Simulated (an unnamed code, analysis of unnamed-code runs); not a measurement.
# Li9S3N (Pm-3m):V_S (site 2), energy along the line between two charge states (+1/0), part 2 of 2

Aim: the energy curves of two charge states of V_S (site 2) in Li9S3N (Pm-3m) along the line between their structures, and what follows for transitions and capture. Model: a cell of 78 host atoms with 1 S taken out, both states relaxed beforehand.

unnamed code; plane-wave PAW DFT, PBEsol; two charge states of a defect supercell on the line between their minima, with what follows for optical transitions and capture.

So far. Step 3 (Single points along the line): On a common scale the upper curve is charge +1 with an electron at the conduction bottom, so its minimum is set 1.07 eV (gap less level) over that of charge 0. Step 4 (Configuration-coordinate diagram): ΔQ = 1.127 amu½ Å, ΔR = 0.385 Å, so the mode's mass is 8.6 amu.

## 5. Vertical changes of charge, corrected

Level of this step: place-levels on PBEsol runs: charge-transition levels and formation energies with image-charge correction and potential alignment at the atomic sites (unnamed code).

In an optical transition the ions can't follow, so only the electrons screen the change of charge; place-levels corrects the end points with that in mind.

cc1.vertical.yaml

```yaml
host:
  run: host.relax.run
  levels_from: { run: edges.relax.run }
states: [qp1_M1.relax_smeared.run, q0.relax_smeared.run]
chemical_potentials:
  S:
    energy: -884.879081
    dataset: "<sha256 of the dataset>"
vertical:
  - { from: cc1.qp1_M1.l1.run, to: cc1.q0.l1.run, alignment: { sites: { defect_position: [0.666667, 0.833333, 0.5] } } }
  - { from: cc1.q0.l0.run, to: cc1.qp1_M1.l0.run, alignment: { sites: { defect_position: [0.666667, 0.833333, 0.5] } } }
epsilon: 4.54
static_epsilon: 11.18
geometry_from:
  cc1.qp1_M1.l1.run: qp1_M1.relax_smeared.run
  cc1.q0.l0.run: q0.relax_smeared.run
```

Started as:

```
$ dft place-levels cc1.vertical.yaml -- --threads 4 --pin off --max-ram 7536MiB
```

Numbers of over 12 decimals in the logs are rounded to 6 here.

What it wrote:

```text
[...]
(+1/0) 1.094 eV above the valence edge, 1.260 eV under the conduction edge
formation energy of charge +1: +2.987 eV with the Fermi level at the valence edge
formation energy of charge 0: +4.082 eV with the Fermi level at the valence edge
vertical +1 to 0: -0.806 eV against the conduction edge, +1.548 eV against the valence edge
  from vertical[0].from (cc1.qp1_M1.l1.run) to vertical[0].to (cc1.q0.l1.run): correction +0.303 eV (with +0.000 eV of the moments' energy among images, +0.000 omitted), at epsilon 4.54, the first's at 11.18; [...]
  one-particle level at charge +1: +1.249 eV over the valence edge, correction -0.102 eV
  of that level: its mesh has one k-point along a cell vector, or a list of points, so that it can be tenths of an eV off: output.eigenstates.nscf_kmesh removes part of the error, and two divisions an axis in kpoints.mp_grid remove most of it
  one-particle level at charge 0: +1.933 eV over the valence edge, correction +0.707 eV
[...]
vertical 0 to +1: +1.763 eV against the conduction edge, -0.591 eV against the valence edge
[...]
charge 0: +0.000 eV for its dipole among its images, +0.000 omitted
  of states[0] (qp1_M1.relax_smeared.run): how wide its charge is, is not read beside other atoms or cores, and a band state would take no correction. [...]
  of states[1] (q0.relax_smeared.run): its only k-point is the zone centre, where a defect's energies can be off by tenths of an eV or more: see "From the zone centre to a mesh" in the quickstart
  of vertical[0].from (cc1.qp1_M1.l1.run): its charge, or the change of it in a vertical transition, spreads by about 1.4 Å along one vector, where the cell does not tell a trapped carrier from a band state, which would take no correction: the vertical level [...]
  of vertical[0].to (cc1.q0.l1.run): its only k-point is the zone centre, where a defect's energies can be off by tenths of an eV or more: see "From the zone centre to a mesh" in the quickstart; [...]
  of vertical[1].from (cc1.q0.l0.run): its only k-point is the zone centre, where a defect's energies can be off by tenths of an eV or more: see "From the zone centre to a mesh" in the quickstart
  of vertical[1].to (cc1.qp1_M1.l0.run): its only k-point is the zone centre, where a defect's energies can be off by tenths of an eV or more: see "From the zone centre to a mesh" in the quickstart; [...]
```

The job ended after 0.29 s (4 threads of Intel Xeon Platinum 8488C (Sapphire Rapids), shared host).

These are zone-centre runs, so they carry the sampling error that the finer mesh removed from the level.

Vertical changes of charge, corrected (eV). The first two columns give the cost with the electron taken from or given to that edge; the vertical level is the first column, with its sign turned where an electron leaves. One-particle levels count from the valence top, with their correction in brackets; a star marks one that the program finds not clear of the host's bands.

```csv
charges,"cost, electron at the valence top","cost, electron at the conduction bottom",correction,"one-particle level, first charge",second charge
+1 to 0,1.55,-0.81,0.30,1.25 (-0.10),1.93 (+0.71)
0 to +1,-0.59,1.76,0.18,1.08 (+0.24),0.24 (-0.60)
```

## 6. Orbitals for the electron–phonon coupling

The coupling needs overlaps of orbitals at neighbouring structures, which the program takes from norm-conserving runs with a tight threshold. They are made at the minimum of charge 0, the less charged state, and at four steps along the line, two short and two twice as long. The cutoff is set under the files' recommended 1143 eV to save time; its effect on the coupling is not tested here.

The input cc1.nc0/input.yaml has the atoms of cc1.q0.l0/input.yaml; these sections differ:

```yaml
crystal:
  symmetry: { detect: false }
basis:
  xc_grid: 2
  ecutwfc: 820
hamiltonian:
  xc: pbesol
  pseudopotentials: { kind: nc }
scf:
  occupations: { method: fermi_dirac, width: 0.01 }
  max_iter: 120
  lower_state_search: "off"
  n_extra_bands: 64
  convergence: { dr2_threshold: "1.0e-12 eV" }
output:
  orbitals: { bands: [v30, c30], seedname: "../cc1.nc0" }
  eigenstates: { localisation: true }
checkpoint:
  write: "../cc1.nc0.run"
  compress: false
  write_wavefunctions: true
  write_every: 100000
```

Left out against it: crystal.host.

Started as:

```
$ dft run input.yaml --threads 4 --pin off --max-ram 7536MiB --backend cpu --events-out ev --progress --plain --runs-dir out
```

What it wrote:

```text
[...]
Warning: basis.ecutwfc = 820 eV is below the records' recommended 1142.878222 eV, and the density's cutoff is lower with it unless basis.ecutrho_ratio is high enough to keep the records' density cutoff: compare with a run at a higher cutoff
[...]
Crystal: 77 atoms, lattice volume = 973.802 Å³
Basis set: ecut = 820 eV, 51931 PW (Γ), exchange–correlation on 240×150×216 points (8 copies of the dense FFT grid, shifted against one another)
Bands: 211, of which v1, the nominal top of the filled ones, is band 147 counted from 1 (146 counted from 0)
Symmetry: 1 space group operations
k-points: 1
[...]
SCF iter   1: F=—  HF=-17383.518646 eV  |F-HF|=—  |Δ(HF+E_count)|=         —  Δρ=4.64e-2  dr2=4.04e1  ethr=3.10e-3  ⟨swp⟩=7.0  Hψ=1032  notcnv=0  defer=44
[...]
SCF iter  16: F=-17371.613189 eV  HF=-17371.613189 eV  |F-HF|=7.28e-12  |Δ(HF+E_count)|=  3.64e-12  Δρ=5.79e-9  dr2=3.18e-13  ethr=1.00e-12  ⟨swp⟩=18.0  Hψ=1658  notcnv=0
Converged-ψ floor refinement (derivative, response, wavefunction or occupation consumer): ⟨swp⟩=8.0  Hψ=787  notcnv=0
SCF 1 converged in 16 iterations: F = -17371.613189 eV  dr2 = 3.18e-13
SCF converged after 16 iterations
Free energy (F): -17371.613189 eV
[...]
Internal energy: -17371.613189 eV  (E = F + TS)
E sigma→0 (E₀):  -17371.613189 eV
Fermi energy:    5.159220 eV
[...]
--- Band table (eV) ---
[...]
```

Wall time 15 s (4 threads); peak memory 2 GiB.

Levels next to the filling edge (bands from 0):

```csv
spin,band,energy (eV),occupation,spread over (atoms)
both,141,3.262,2.00,9.9
both,142,3.268,2.00,13.2
both,143,3.385,2.00,16.1
both,144,3.403,2.00,17.2
both,145,3.416,2.00,15.6
both,146,4.462,2.00,17.8
both,147,5.857,0.00,64.6
both,148,5.984,0.00,67.3
both,149,6.463,0.00,50.4
both,150,6.761,0.00,19.0
both,151,7.139,0.00,24.6
```

The displaced runs:

| Q (amu½ Å) | outcome | energy less the first (meV) | time |
| --- | --- | --- | --- |
| -0.2754 | converged | 13.73 | 15 s |
| -0.1377 | converged | 3.34 | 15 s |
| 0.1377 | converged | 3.54 | 14 s |
| 0.2754 | converged | 13.78 | 16 s |

## 7. The coupling

The slope of the matrix element between the defect level and the band-edge states, along the line, is the coupling that drives capture.

cc1.yaml

```yaml
reference: cc1.nc0.orbitals
displaced: [cc1.nc1.orbitals, cc1.nc2.orbitals, cc1.nc3.orbitals, cc1.nc4.orbitals]
states: [v8, c8]
```

Started as:

```
$ dft overlap-orbitals cc1.yaml
```

What it wrote:

```text
5 exports of 60 bands, 1 k-points, 1 spin channels
  cc1.nc1.orbitals: displacement 0.0941 Å, of one atom 0.0300 Å at most, of the centre of mass 0.0000 Å (removed); Q -0.27537 amu^1/2 Å
[...]
electron–phonon couplings W at the reference, in eV/(amu^1/2 Å), by a polynomial of degree 3 in Q (geometries fitted: 4); the fit error is an estimate, the difference from a quadratic fit; collinearity error 2.6e-8
k-point 0 (0.0000, 0.0000, 0.0000)
  state  energy (eV)  occupation  completeness       dE/dQ
  v8          3.2370      2.0000      0.999932    -0.04600
  v7          3.2538      2.0000      0.999983    -0.04435
  v6          3.2619      2.0000      0.999959    -0.05209
  v5          3.2685      2.0000      0.999952    -0.04333
  v4          3.3845      2.0000      0.999937    -0.03882
  v3          3.4032      2.0000      0.999936    -0.02596
  v2          3.4163      2.0000      0.999951    -0.04340
  v1          4.4616      2.0000      0.999640     0.39445
  c1          5.8569      0.0000      0.999898    -0.00680
  c2          5.9835      0.0000      0.999927     0.00222
  c3          6.4635      0.0000      0.999839    -0.01062
  c4          6.7607      0.0000      0.999482     0.24423
  c5          7.1389      0.0000      0.999434     0.17153
  c6          7.2145      0.0000      0.999900    -0.04901
  c7          7.2500      0.0000      0.999347     0.22568
  c8          7.4269      0.0000      0.999952    -0.04911
  pair         difference (eV)         |W| |W corrected|   fit error   |W| (eV per Å of the norm)  derivative coupling of corrected W (1/(amu^1/2 Å))
  v1 c2                 1.5219    0.138550      0.138490    0.000117                     0.405330             0.090998
[...]
v6 v5                 0.0065    0.029061      0.029061    0.000023                     0.085018             4.439299
[...]
c2 c6                 1.2310    0.012879      0.013019    0.000008                     0.037678             0.010576
[...]
largest fit error between levels: 0.000117 eV/(amu^1/2 Å)
written to cc1.orbital_overlaps
```

Elapsed: 0.31 s, on 4 threads.

W = d⟨defect|H|band⟩/dQ in eV amu⁻½ Å⁻¹, root mean square over the states named: the first spread-out states under and over the defect level, with partners within 0.06 eV, five at most; they need not be the host's band edges:

```
 carrier  spin  defect level  edge states     |W|  |W| with the projectors' correction  fit error  slope of the defect level (same unit)
    hole  both            v1     v2 v3 v4  1.5e-4                               1.5e-4     1.8e-7                                  0.394
electron  both            v1           c1  2.2e-4                               2.3e-4     3.8e-7                                  0.394
```

The largest couplings of the defect level to single states of the window: c2 (+1.52 eV) 0.14, c6 (+2.75 eV) 0.054, c3 (+2.00 eV) 0.038, c4 (+2.30 eV) 9.1e-4, v5 (-1.19 eV) 3.5e-4.

## 8. Masses of the carriers

A charged centre draws or repels the carrier, by a factor that depends on its mass.

masses/input.yaml

```yaml
crystal:
  lattice:
    - [5.4547280184, 0.0, 0.0]
    - [0.0, 5.4547280184, 0.0]
    - [0.0, 0.0, 5.4547280184]
  atoms:
    - { symbol: Li, position: [0.7830372633, 0.2169627367, 0.7830372633] }
    - { symbol: Li, position: [0.2169627367, 0.2169627367, 0.2169627367] }
    - { symbol: Li, position: [0.7830372633, 0.7830372633, 0.7830372633] }
    - { symbol: Li, position: [0.2169627367, 0.7830372633, 0.2169627367] }
    - { symbol: Li, position: [0.7830372633, 0.2169627367, 0.2169627367] }
    - { symbol: Li, position: [0.7830372633, 0.7830372633, 0.2169627367] }
    - { symbol: Li, position: [0.5, 0.5, 0.5] }
    - { symbol: Li, position: [0.2169627367, 0.7830372633, 0.7830372633] }
    - { symbol: Li, position: [0.2169627367, 0.2169627367, 0.7830372633] }
    - { symbol: S, position: [0.5, 0.5, 0.0] }
    - { symbol: S, position: [0.0, 0.5, 0.5] }
    - { symbol: S, position: [0.5, 0.0, 0.5] }
    - { symbol: "N", position: [0.0, 0.0, 0.0] }
basis:
  ecutwfc: 420
  xc_grid: 2
hamiltonian:
  xc: pbesol
kpoints:
  mp_grid: { grid: [5, 5, 5] }
scf:
  occupations: { method: fixed }
  n_extra_bands: 6
  self_checks: high
output:
  eigenstates:
    kpoints:
      - [0.0, 0.0, 0.0]
      - [0.02604441, 0.0, 0.0]
      - [-0.02604441, 0.0, 0.0]
      - [0.0, 0.02604441, 0.0]
      - [0.0, -0.02604441, 0.0]
      - [0.0, 0.0, 0.02604441]
      - [0.0, 0.0, -0.02604441]
      - [0.0, 0.0, 0.0]
      - [0.02604441, 0.0, 0.0]
      - [-0.02604441, 0.0, 0.0]
      - [0.0, 0.02604441, 0.0]
      - [0.0, -0.02604441, 0.0]
      - [0.0, 0.0, 0.02604441]
      - [0.0, 0.0, -0.02604441]
checkpoint:
  read: "../edges.run"
```

Started as:

```
$ dft run input.yaml --threads 4 --pin off --max-ram 7536MiB --backend cpu --events-out ev --progress --plain --runs-dir out
```

What it wrote:

```text
[...]
Crystal: 13 atoms, lattice volume = 162.300 Å³
Basis set: ecut = 420 eV, 3191 PW (Γ), exchange–correlation on 80×80×80 points (8 copies of the dense FFT grid, shifted against one another)
Bands: 31, of which v1, the nominal top of the filled ones, is band 25 counted from 1 (24 counted from 0)
Symmetry: 48 space group operations
[...]
k-points: 10 of 125
[...]
SCF iter   1: F=—  HF=-4874.003882 eV  |F-HF|=—  |Δ(HF+E_count)|=         —  Δρ=1.71e-6  dr2=5.09e-9  ethr=3.21e-11  ⟨swp⟩=3.0  Hψ=924  notcnv=0
[...]
SCF iter   2: F=-4874.003882 eV  HF=-4874.003882 eV  |F-HF|=5.46e-12  |Δ(HF+E_count)|=  2.30e-10  Δρ=8.96e-7  dr2=1.27e-9  ethr=1.02e-11  ⟨swp⟩=2.0  Hψ=600  notcnv=0
SCF 1 converged in 2 iterations: F = -4874.003882 eV  dr2 = 1.27e-9
[...]
NSCF: frozen V_eff on 14 k-points
SCF converged after 2 iterations
Free energy (F): -4874.003882 eV
[...]
Internal energy: -4874.003882 eV  (E = F + TS)
E sigma→0 (E₀):  -4874.003882 eV
Fermi energy:    3.685137 eV
[...]
--- Band table (eV; the first three rows and the last of 10) ---
[...]
[... further k-points left out ...]
```

Wall time 1.1 s (4 threads); peak memory 0.6 GiB.

Second differences of the edge levels at 0.03 Å⁻¹, averaged as inverse masses over directions and degenerate bands, give 0.37 mₑ for electrons and 0.96 mₑ for holes (no spin–orbit coupling). They enter the Sommerfeld factor and the thermal velocity alone.

## 9. Capture of an electron, charge +1 to 0

The curves, the energy released (gap less level) and the coupling give the rate of capture by emission of many phonons. The lines are broadened by 0.8 of the final state's quantum from a parabola through all points (the command fits its own curves, starred points included); the degeneracy counts equivalent final structures from the two point groups; the ions beyond the cell enter as one more mode, at the host's longitudinal optical energy from its linear-response run.

cc1.electron.yaml

```yaml
curves:
  runs:
    initial: [cc1.qp1_M1.lm0.6.run, cc1.qp1_M1.lm0.3.run, cc1.qp1_M1.l0.run, cc1.qp1_M1.l0.33.run, cc1.qp1_M1.l0.67.run, cc1.qp1_M1.l1.run, cc1.qp1_M1.l1.3.run, cc1.qp1_M1.l1.6.run]
    final: [cc1.q0.lm0.6.run, cc1.q0.lm0.3.run, cc1.q0.l0.run, cc1.q0.l0.33.run, cc1.q0.l0.67.run, cc1.q0.l1.run, cc1.q0.l1.3.run, cc1.q0.l1.6.run]
    polar_host:
      electronic_epsilon: 4.54
      static_epsilon: 11.18
      phonon_energy: "54.8 meV"
energy_released: "1.066 eV"
coupling: 0.000226
coupling_at: final
degeneracy: 1
carrier:
  effective_mass: 0.367
  charge_ratio: -1
  epsilon: 11.18
temperatures: [100, 200, 250, 300, 500, 600]
broadening: "29.6 meV"
```

Started as:

```
$ dft capture-carriers cc1.electron.yaml
```

What it wrote:

```text
initial          Q = 1.1317 u^1/2 Å, phonon energy 0.04149 eV, fitted to 0.00207 eV r.m.s.
final            Q = 0.0062 u^1/2 Å, phonon energy 0.03684 eV, fitted to 0.00424 eV r.m.s.
crossing         none
off the line     0.0000 u^1/2 Å at the most
beyond the cell  phonon energy 0.05480 eV, Huang–Rhys factor 4.6754, in the rates and not in the crossing
volume           973.80 Å^3
   T (K)   rate (1/s)   Sommerfeld   C (cm^3/s)     σ (cm^2)
   100.0     4.5386e6     1.5266e1   6.7473e-14   6.0618e-21
   200.0     6.6235e6     1.0802e1   6.9672e-14   4.4261e-21
   250.0     8.9572e6     9.6671e0   8.4322e-14   4.7912e-21
   300.0     1.2338e7     8.8312e0   1.0610e-13   5.5034e-21
   500.0     3.8504e7     6.8686e0   2.5754e-13   1.0348e-20
   600.0     5.9436e7     6.2862e0   3.6383e-13   1.3345e-20
note: cc1.qp1_M1.l1.run: stability_check_not_made
```

Elapsed: 0.43 s, on 4 threads.

## 10. Capture of a hole, charge 0 to +1

The curves, the energy released (the level) and the coupling give the rate of capture by emission of many phonons. The lines are broadened by 0.8 of the final state's quantum from a parabola through all points (the command fits its own curves, starred points included); the degeneracy counts equivalent final structures from the two point groups; the ions beyond the cell enter as one more mode, at the host's longitudinal optical energy from its linear-response run.

cc1.hole.yaml

```yaml
curves:
  runs:
    initial: [cc1.q0.lm0.6.run, cc1.q0.lm0.3.run, cc1.q0.l0.run, cc1.q0.l0.33.run, cc1.q0.l0.67.run, cc1.q0.l1.run, cc1.q0.l1.3.run, cc1.q0.l1.6.run]
    final: [cc1.qp1_M1.lm0.6.run, cc1.qp1_M1.lm0.3.run, cc1.qp1_M1.l0.run, cc1.qp1_M1.l0.33.run, cc1.qp1_M1.l0.67.run, cc1.qp1_M1.l1.run, cc1.qp1_M1.l1.3.run, cc1.qp1_M1.l1.6.run]
    polar_host:
      electronic_epsilon: 4.54
      static_epsilon: 11.18
      phonon_energy: "54.8 meV"
energy_released: "1.288 eV"
coupling: 0.000145
coupling_at: initial
degeneracy: 1
carrier:
  effective_mass: 0.964
  charge_ratio: 0
  epsilon: 11.18
temperatures: [150, 300, 350, 400, 600, 700]
broadening: "33.2 meV"
```

Started as:

```
$ dft capture-carriers cc1.hole.yaml
```

What it wrote:

```text
initial          Q = 1.1203 u^1/2 Å, phonon energy 0.03684 eV, fitted to 0.00424 eV r.m.s.
final            Q = -0.0051 u^1/2 Å, phonon energy 0.04149 eV, fitted to 0.00207 eV r.m.s.
crossing         Q = 3.0028 u^1/2 Å, 0.5753 eV over the initial minimum, past the computed points
off the line     0.0000 u^1/2 Å at the most
[...]
volume           973.80 Å^3
   T (K)   rate (1/s)   Sommerfeld   C (cm^3/s)     σ (cm^2)
   150.0     1.2743e5     1.0000e0   1.2409e-16   1.4753e-23
   300.0     5.7045e5     1.0000e0   5.5551e-16   4.6699e-23
   350.0     9.1176e5     1.0000e0   8.8787e-16   6.9103e-23
   400.0     1.3896e6     1.0000e0   1.3532e-15   9.8517e-23
   600.0     4.8473e6     1.0000e0   4.7203e-15   2.8059e-22
   700.0     7.4261e6     1.0000e0   7.2315e-15   3.9798e-22
note: cc1.qp1_M1.l1.run: stability_check_not_made
```

Elapsed: 0.52 s, on 4 threads.

With curves fitted to degree 4 the command refused:

```text
Error: invalid value for `curves`: the initial curve: the fitted polynomial of degree 4 falls without bound. Take an even degree from 2, another one if this is even, or add points further out
```

## 11. Summary of results

| Quantity | Value |
| --- | --- |
| level (plus 1/0) above the valence top | 1.29 eV |
| ΔQ | 1.13 amu½ Å |
| relaxation energy of charge plus 1 | 0.26 eV |
| relaxation energy of charge 0 | 0.21 eV |
| effective phonon of charge 0 | 37 meV |
| Huang–Rhys factor of charge 0 | 5.8 |
| vertical level, plus 1 to 0 | 1.55 eV above the valence top |
| vertical level, 0 to plus 1 | 0.59 eV above the valence top |
| coupling to the filled band states v2 v3 v4 | 1.5e-4 eV amu⁻½ Å⁻¹ |
| coupling to the empty band states c1 | 2.3e-4 eV amu⁻½ Å⁻¹ |

What this shows: A change of charge +1/0 moves the atoms by ΔQ = 1.13 amu½ Å and the cell's lattice takes up 0.26 eV (charge +1) and 0.21 eV (charge 0). From the lower to the upper state's minimum the largest moves are 0.10 to 0.12 Å, by 8 Li atoms, 2.5 Å from the defect's centre. From the cell's curves alone, an electron falling from the conduction bottom emits at 0.85 eV, and lifting it back takes 1.33 eV. For +1 to 0, the corrected one-particle levels (1.25 and 1.93 eV) miss the vertical level from total energies (1.55 eV) by up to 0.38 eV; PBEsol's curvature in the occupation and the error of the finite-size corrections both go into that miss. For 0 to +1, the corrected one-particle levels (1.08 and 0.24 eV) miss the vertical level from total energies (0.59 eV) by up to 0.49 eV; PBEsol's curvature in the occupation and the error of the finite-size corrections both go into that miss. At the zone centre alone the level lies at 1.09 eV, against 1.29 eV on the finer mesh; the vertical levels belong to the first, so they are off by about as much. Along this line the defect level barely couples to the empty band states taken, so the printed electron coefficient (1.1e-13 cm³/s at 300 K) isn't taken as a result: other states of the band, or modes off this line, can couple more. Along this line the defect level barely couples to the filled band states taken, so the printed hole coefficient (5.6e-16 cm³/s at 300 K) isn't taken as a result: other states of the band, or modes off this line, can couple more. One coordinate stands for all modes. Where the curves cross high up or not at all, a rate falls steeply with the energy released, so the functional's gap error can move it by orders of magnitude. Ions beyond the cell can't answer the change of charge, so relaxation energies and S on the line, which come from uncorrected cell energies, are too small in ionic hosts, in small cells by a factor that can pass two. The runs told in this session's steps took 3.7 min of wall time together, on 4 threads. Keep in mind: sampling at the zone centre alone can move energies of charged and open-shell states by tenths of an eV or more in cells of this size; the images are only 7.7 Å apart; PBEsol makes the gap too small and tends to spread out bound carriers.

[Logs are printed without paths, hosts, clocks, repeated set-up lines and the standing remarks that a program may print on its own settings, such as how far it seeks lower states.]

[Hosts, paths, dates, database ids (printed as entryN), source tags and the programs' standing remarks are cut or masked in the printed files.]

[For some hosts the program warned that the k-mesh of the response run may be too coarse for force constants and the static dielectric constant; such warnings are not shown here.]
